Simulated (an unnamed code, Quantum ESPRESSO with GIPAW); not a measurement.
# From a shielding tensor to span, skew and asymmetry: 17O in K2S2O7

A GIPAW calculation (PBEsol, plane-wave PAW, Quantum ESPRESSO with GIPAW in a patched development version; no macroscopic shape term) gives this shielding tensor, in ppm and Cartesian axes, for one O site of K2S2O7 (atom 13; non-bridging on S; 4 neighbours; site symmetry 1):

```
     58.98      -23.77       33.41
    -49.87      119.50      -25.80
     33.41       -6.55       22.67
```

The cell is the C2/c form of a database entry, atoms relaxed, static and at 0 K.

**Task.** Find the isotropic shielding, the principal values, span and skew, and the reduced anisotropy and asymmetry.

1. The isotropic value is a third of the trace: (58.98 + 119.50 + 22.67) / 3 = 67.0 ppm.

2. Line positions depend to first order on the symmetric part alone, (σ + σᵀ)/2. The antisymmetric part, at most 13.0 ppm here, drops out. Less the isotropic value, the symmetric part is

```
     -8.07      -36.82       33.41
    -36.82       52.45      -16.18
     33.41      -16.18      -44.38
```

3. For this traceless matrix D, let p = tr(D²)/6 = 1709 and q = det(D)/2 = 31156. With φ = arccos(q / p^(3/2)) / 3 = 21.28°, the eigenvalues are 2√p cos(φ + 120°·m): 77.0, -12.5 and -64.5. So σ11 = 2.5, σ22 = 54.5 and σ33 = 144.1 ppm.

4. Span Ω = σ33 − σ11 = 141.5 ppm. Skew κ = 3(σ_iso − σ22)/Ω = 0.27.

5. In the Haeberlen order, zz is the value farthest from σ_iso (144.1), yy the nearest (54.5). The reduced anisotropy is σ_zz − σ_iso = 77.0 ppm and η = (σ_yy − σ_xx)/(σ_zz − σ_iso) = 0.67.

6. From the shielding alone, a static powder pattern of a rigid site is 141.5 ppm wide, with its peak 89.6 ppm from the most shielded edge; the quadrupolar coupling of this nucleus reshapes it and can swamp it.

Measured cost of this study's runs, whether or not they are used above (PBEsol, K2S2O7, 22 atoms, k-mesh 3×3×2, cutoff 55 Ry), all on 8 MPI ranks of Arm Neoverse V2, shared host:

| program | run | wall time |
| --- | --- | --- |
| Quantum ESPRESSO's pw.x | SCF | 3.5 min |
| Quantum ESPRESSO's gipaw.x | NMR shieldings | 26 min |

Each time is that of one step. Some steps read the files of earlier runs, which need not all be listed here.

[Banner, clock, file and message-heading lines were taken out of the pw.x and gipaw.x logs.]

[Logs are printed without paths, hosts, clocks, repeated set-up lines and the standing remarks that a program may print on its own settings, such as how far it seeks lower states.]

[Hosts, paths, dates, database ids (printed as entryN), source tags and the programs' standing remarks are cut or masked in the printed files.]

[This study's Quantum ESPRESSO runs used a patched development version (8.0dev).]
